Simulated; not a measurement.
# Charge state +2 of Sb_B in BP (F-43m), part 2 of 2

One charge state (+2) of a substitutional impurity in BP (F-43m), run in a cell of 54 host atoms with 1 B taken out and 1 Sb put in.

Plane-wave PAW DFT, r2SCAN; relaxation and single points of a defect supercell at fixed charge in a uniform background.

So far: The starting structure; Relaxing the atoms, r2SCAN.

### Step 3. Levels and charges at this geometry

Level of this step: plane-wave PAW DFT, r2SCAN; single point of a charged defect supercell on the structure relaxed with r2SCAN; PAW set soft_1.

This run also reports how far each state near the gap is spread.

qp2.point/input.yaml

```yaml
crystal:
  checkpoint: "../qp2.relax.run"
  host: checkpoint
total_charge: 2
basis:
  ecutwfc: 500
  xc_grid: 2
hamiltonian:
  xc: r2scan
  pseudopotentials: { kind: paw, paw: { folder: soft_1 } }
kpoints:
  mp_grid: { grid: [2, 2, 2], shift: [0.5, 0.5, 0.5] }
scf:
  occupations: { method: fixed }
  max_iter: 100
output:
  forces: true
  eigenvalues: true
  charged_corrections:
    epsilon: 9.31
    static_epsilon: 9.42
    defect_position: [0.666667, 0.333333, 0.666667]
  eigenstates: { localisation: true }
  populations: true
  band_densities: [{ bands: [v1, v1] }, { bands: [c1, c1] }]
  write_density: true
  write_potential: true
  volumetric_format: npy
checkpoint:
  read: "../qp2.relax.run"
  write: "../qp2.point.run"
  compress: false
  write_wavefunctions: false
  write_every: 100000
```

The run is started by

```
dft run input.yaml --threads 4 --pin off --max-ram 7536MiB --backend cpu --events-out ev --progress --plain --runs-dir out
```

Numbers of over 12 decimals in the logs are rounded to 6 here.

Output:

```text
[...]
crystal.checkpoint: the structure is that of <dir>, a `relax` run, at its step 6: its result, under r2scan at a charge of 2 e; 54 atoms read, 0 with a starting moment; crystal.structure_sha256 for this input is
[...]
Crystal: 54 atoms, lattice volume = 630.129 Å³
Basis set: ecut = 500 eV, 16049 PW (Γ), exchange–correlation on 144×144×144 points (8 copies of the dense FFT grid, shifted against one another)
Bands: 167, of which v1, the nominal top of the filled ones, is band 113 counted from 1 (112 counted from 0)
Symmetry: 1 space group operations
[...]
k-points: 4 of 8 (time reversal used)
[...]
SCF iter   1: F=—  HF=-31108.088376 eV  |F-HF|=—  |Δ(HF+E_count)|=         —  Δρ=7.92e-7  dr2=3.06e-9  dr2_τ=5.93e-11  ethr=4.31e-12  ⟨swp⟩=3.0  Hψ=1584  notcnv=0
[...]
SCF iter   2: F=-31108.088376 eV  HF=-31108.088376 eV  |F-HF|=9.90e-10  |Δ(HF+E_count)|=   1.70e-9  Δρ=4.96e-7  dr2=1.13e-9  dr2_τ=2.05e-11  ethr=1.35e-12  ⟨swp⟩=8.0  Hψ=3181  notcnv=0
SCF 1 converged in 2 iterations: F = -31108.088376 eV  dr2 = 1.13e-9
[...]
SCF converged after 2 iterations
Free energy (F): -31108.088376 eV
[...]
Internal energy: -31108.088376 eV  (E = F + TS)
E sigma→0 (E₀):  -31108.088376 eV
Fermi energy:    9.506056 eV
[...]
--- Forces (eV/Å), atoms counted from 1 ---
  atom   1  B     -0.00086154    -0.00023285    -0.00023648
  atom   2  P      0.00279421    -0.01503892    -0.00516920
  [... 2 atoms left out ...]
  atom   5  B     -0.00884201     0.00926866     0.00360318
  [... 3 atoms left out ...]
  atom   9  B     -0.00844620     0.00483590     0.00860480
  [... 1 atom left out ...]
  atom  11  B     -0.00243942     0.00814985     0.00579343
  [... 10 atoms left out ...]
  atom  22  P     -0.01150557     0.00056878     0.00017070
  [... 1 atom left out ...]
  atom  24  P     -0.00363953     0.00888073     0.00309071
  [... 3 atoms left out ...]
  atom  28  P     -0.00176612     0.00253975     0.00867096
  [... 8 atoms left out ...]
  atom  37  B     -0.00008105    -0.00264120     0.00389185
  [... 2 atoms left out ...]
  atom  40  P      0.01087511    -0.00915428    -0.00895284
  atom  41  B      0.00704638     0.00308543     0.00686239
  [... 5 atoms left out ...]
  atom  47  Sb    -0.00346266     0.00099830     0.00134019
  [... 7 atoms left out ...]
  max |Σ_I F_I| component: 1.17e-3 eV/Å
--- Charged-cell corrections in eV (Makov–Payne, q = +2.000 e, ε = 9.310 of the electrons, 9.420 with the ions) ---
[...]
E_corr1          = +1.042146  (monopole, q²α_M/2εL)
  F Makov-Payne    = n/a  (the rows are of the electrons' constant alone; dft place-levels tells what screens the charge)
[...]
--- Band table (eV) ---
[...]
[... further k-points left out ...]
--- Löwdin populations: 54 sites ---
  site symbol       q [e]
     0      B      3.6211
     1      P      4.2595
  [... 2 atoms left out ...]
     4      B      3.6374
  [... 3 atoms left out ...]
     8      B      3.6374
  [... 1 atom left out ...]
    10      B      3.6362
  [... 10 atoms left out ...]
    21      P      4.3932
  [... 1 atom left out ...]
    23      P      4.3970
  [... 3 atoms left out ...]
    27      P      4.3971
  [... 8 atoms left out ...]
    36      B      3.6373
  [... 2 atoms left out ...]
    39      P      4.3962
    40      B      3.6358
  [... 5 atoms left out ...]
    46     Sb     14.1136
  [... 7 atoms left out ...]
  spilling = 0.008169 (of n_electrons = 226.000000)
--- Band densities, each state counted as filled ---
  window                                       electrons  max residual (eV)  cut levels
  bands: [v1, v1]                               2.000000             2.0e-9           0
  bands: [c1, c1]                               2.000000             1.9e-5           0
```

Wall time 16 s (4 threads of Intel Xeon Platinum 8488C (Sapphire Rapids), shared host); peak memory 2.7 GiB; 58 s of CPU time.

From eigenstates.tsv, first k-point; energies on the run's zero. The participation number counts the atoms that a state is spread over, of 54; bands count from 0.

| spin | band | energy (eV) | occupation | participation | largest share on | share |
| --- | --- | --- | --- | --- | --- | --- |
| both | 107 | 8.220 | 2.00 | 43.2 | B31 | 0.05 |
| both | 108 | 8.569 | 2.00 | 48.4 | P32 | 0.03 |
| both | 109 | 8.571 | 2.00 | 48.4 | P48 | 0.03 |
| both | 110 | 8.722 | 2.00 | 52.6 | B21 | 0.03 |
| both | 111 | 9.504 | 2.00 | 52.9 | B51 | 0.03 |
| both | 112 | 9.506 | 2.00 | 52.9 | B9 | 0.03 |
| both | 113 | 11.007 | 0.00 | 30.2 | Sb47 | 0.08 |
| both | 114 | 11.361 | 0.00 | 38.6 | Sb47 | 0.08 |
| both | 115 | 11.361 | 0.00 | 38.6 | Sb47 | 0.08 |
| both | 116 | 11.696 | 0.00 | 37.1 | Sb47 | 0.09 |
| both | 117 | 11.726 | 0.00 | 47.1 | P40 | 0.04 |

Under r2SCAN at the first k-point of a 2×2×2 shifted mesh, the highest filled state is spread over 53 of 54 atoms, and the lowest empty one, 1.50 eV above it, is spread over 30 of 54 atoms.

Valence electrons by atom (Löwdin), nearest atoms first, with the excess over far atoms of the same element, which can also hold differences between inequivalent host sites (the log counts sites from 0):

| atom | distance from the centre (Å) | electrons | excess |
| --- | --- | --- | --- |
| Sb47 | 0.01 | 14.114 | - |
| P40 | 2.31 | 4.396 | 0.131 |
| P24 | 2.31 | 4.397 | 0.132 |
| P28 | 2.31 | 4.397 | 0.132 |
| P22 | 2.32 | 4.393 | 0.128 |
| B5 | 3.26 | 3.637 | 0.021 |
| B37 | 3.26 | 3.637 | 0.021 |
| B9 | 3.26 | 3.637 | 0.021 |

Smooth density of the highest filled band in the ac plane at fractional y = 0.333, through the centre, with atoms of B and Sb within 0.45 Å of it.

Ten steps, logarithmic in the rise over the least value, from '_' (0.01 × 1e-2 Å⁻³) to '@' (2.09 × 1e-2 Å⁻³), each cell a mean:
```
##%%%%%%##**--::==%%@@@@%%##++::::==##@@@@%%##++::--==
++##%%%%%%##++::::**%%%%%%##**--::--**%%%%@@%%##==..::
::==**######**==--::==********++++----++**######**==::
--..--==++**####++--..::--==**####++--..--==++**####**
++::__..::++##%%##++::__..==**######++::__..--++##%%##
**--..__..==##%%%%**--....==**####**++--..__..==##%%%%
**++==--::--**%%%%**==::..--++******==::----::--**%%@@
##%%####++--++####******==----++++####++++**++--==##%%
##@@@@@@##++--==++##%%%%##++--::::==####**####++====++
==##@@@@%%##------++##%%%%##++::____==**##%%%%##++::::
..==**##%%##++++==::==**####++--....--++########++==--
==..::==++**####**==..--++++++**++--::--++++++++******
**--__..--++##%%##**::__::--++####**--..::----==**####
**==..__..==##%%%%**--..__..==##%%##++::....__--**%%%%
**------::::**%%%%##====--::--**%%%%**====--..--**%%@@
########++----**########**++----**##********++--==##%%
##@@@@@@%%**----==##@@@@%%%%**----++##%%%%%%##++----==
**@@@@@@@@##==::::++%%@@@@@@##==::==**%%%%%%%%##++::..
::**##%%%%##++++--::++**##%%##++--::--++**######**++--
--::==++****##%%**==..--==++**####++--::--==++**####**
++::__..--**%%@@%%**::__..--++##%%##++::__..::++##%%##
**--..__::++%%@@@@##--......==##@@%%##==..__..==##%%%%
**----::..==##@@@@##--====--::++%%@@##==----..::**%%%%
********++--==############**--::**########**++::--**##
```
Columns run along a (9.6 Å), rows up along c (9.6 Å). Atoms in or near the plane, at fractional coordinates: B at (0.00, 0.00), B at (0.00, 0.33), B at (0.00, 0.67), B at (0.33, 0.00), B at (0.33, 0.33), B at (0.33, 0.67), B at (0.67, 0.00), B at (0.67, 0.33), Sb at (0.67, 0.67).

Smooth density of the lowest empty band in the ac plane at fractional y = 0.333, through the centre, with atoms of B and Sb within 0.45 Å of it.

Ten even steps from '_' (-2.00 × 1e-2 Å⁻³) to '@' (2.72 × 1e-2 Å⁻³), each cell a mean:
```
====================++++++++==++++++==================
==========++++======++++********++++==========++======
==========++++++======++++**##**++==========++++++====
==========++++++========++++++++==========++++++++====
============================++++++++++++++++++++++====
++==========================++**##%%%%%%**++==========
++**++==============++======++####++**@@%%**==========
++##**++====++++++++++++++====****..__++@@**==========
++****++====++++++++++++++++==++**==::==%%**====++++++
++++++++++++++++++++++==++++++==++****####++==++++++++
==========++++++==========++++++====++****++++******==
==========++++++============++++++====++++++++**##**==
==============++================++++==========++****++
==++============++==============++++++========++++++++
++++++==========++++++==========++++++++==========++++
++**++============++++++========++++++++==============
==++++++============++++========++++++================
==++++++++++++++==========++++++++++++++====++++++====
======++++****++==========++++++++==========++++++++==
========++++**++==============++++============++++====
============++++================++++==================
============++++++++============++****++==============
++++==========++****++++========++**##**++============
==++==============++++++========++++++++++============
```
Columns run along a (9.6 Å), rows up along c (9.6 Å). Atoms in or near the plane, at fractional coordinates: B at (0.00, 0.00), B at (0.00, 0.33), B at (0.00, 0.67), B at (0.33, 0.00), B at (0.33, 0.33), B at (0.33, 0.67), B at (0.67, 0.00), B at (0.67, 0.33), Sb at (0.67, 0.67).

Valence density in the ac plane at fractional y = 0.333, through the centre, with atoms of B and Sb within 0.45 Å of it. It is the smooth field of the valence electrons, not physical close to the nuclei.

Ten steps, logarithmic in the rise over the least value, from '0' (0 e/Å³) to '9' (12 e/Å³), each cell a mean:
```
333333334333333333334333334
333333333333333333333333333
222233333222223332222233333
210123333210112332110123333
210012333200012333210012333
310001333210002355420001233
321101233321012478852101233
333222333332112479985211233
334333344333322358996322333
333333333333333335775333333
322233333222333333333333333
211123333211223332211122333
210012333210012332100001233
320001233310002333210001233
321101233321001233321001233
333222233333222233333222233
334333333333333334333333334
333333333333333333333333333
222333333222233333222233333
211123333211123333211123333
210012333210012333210012333
210001343310001234310001233
321001233322112234331001233
333222333333222333333222233
```
Columns run along a (9.6 Å), rows up along c (9.6 Å). Atoms in or near the plane, at fractional coordinates: B at (0.00, 0.00), B at (0.00, 0.33), B at (0.00, 0.67), B at (0.33, 0.00), B at (0.33, 0.33), B at (0.33, 0.67), B at (0.67, 0.00), B at (0.67, 0.33), Sb at (0.67, 0.67).

From the caveats of place-levels on the r2SCAN run of this state at a 2×2×2 shifted mesh, each cut to its opening words:

- charge +2: it parts from the run at its places by a charge that spreads by about 2.2 Å along one vector (1.4 Å or more is wide), by its potential at epsilon 9.31, taken [...]
- charge +2: its alignment with the host at atomic sites is doubtful: the mean over the far sites moves by -0.0939 eV from their farther parts to their nearer, more than [...]

### Step 4. Outcome

| Quantity | Value |
| --- | --- |
| charge | +2 |
| total moment | none, the run has no spin polarisation |
| energy gained in the first finished relaxation of this state as set up | 12.15 eV, from the randomly displaced start |
| largest displacement from the ideal sites | 0.36 Å |
| neighbours of Sb47 | P 2.31, P 2.31, P 2.31, P 2.31, B 3.26, B 3.26, B 3.26, B 3.26, B 3.26, B 3.26, B 3.26, B 3.26, B 3.26, B 3.27 Å |
| move of Sb47 off its site | 0.01 Å |
| highest filled state at the first k-point | spread over 53 of 54 atoms |
| lowest empty state at the first k-point | 1.50 eV above it, spread over 30 of 54 atoms |

What this shows: At charge +2 the cell relaxes by 12.15 eV from its start (a figure that depends in part on that start) in its first finished relaxation; after the last one (r2SCAN) atoms stand up to 0.36 Å from the ideal sites; at the first k-point the highest filled state is spread over 53 of 54 atoms and the lowest empty one lies 1.50 eV above it. place-levels (r2SCAN) holds charge +2 at 0 μB, and puts (+2/+1) at 0.65 eV above the valence top, with a gap of 1.41 eV. The energy fell by 12.148 eV from the randomly displaced start; against the sites as typed, P22 ends farthest off, by 0.36 Å, once the mean shift is taken out. Against a neutral run at the same places, place-levels reads the difference in charge as wide (2.20 Å where it is widest against the cell, wide from 1.36 Å); the carrier so read can be that of either run. Keep in mind: r2SCAN makes the gap too small and tends to spread out bound carriers; spin–orbit coupling, which can matter with heavy atoms, is left out.

[Logs are printed without paths, hosts, clocks, repeated set-up lines and the standing remarks that a program may print on its own settings, such as how far it seeks lower states.]

[Hosts, paths, dates, database ids (printed as entryN), source tags and the programs' standing remarks are cut or masked in the printed files.]

[A defect's name tells the site on which it was built; relaxed atoms can leave that site.]

[For some hosts the program warned that the k-mesh of the response run may be too coarse for force constants and the static dielectric constant; such warnings are not shown here.]
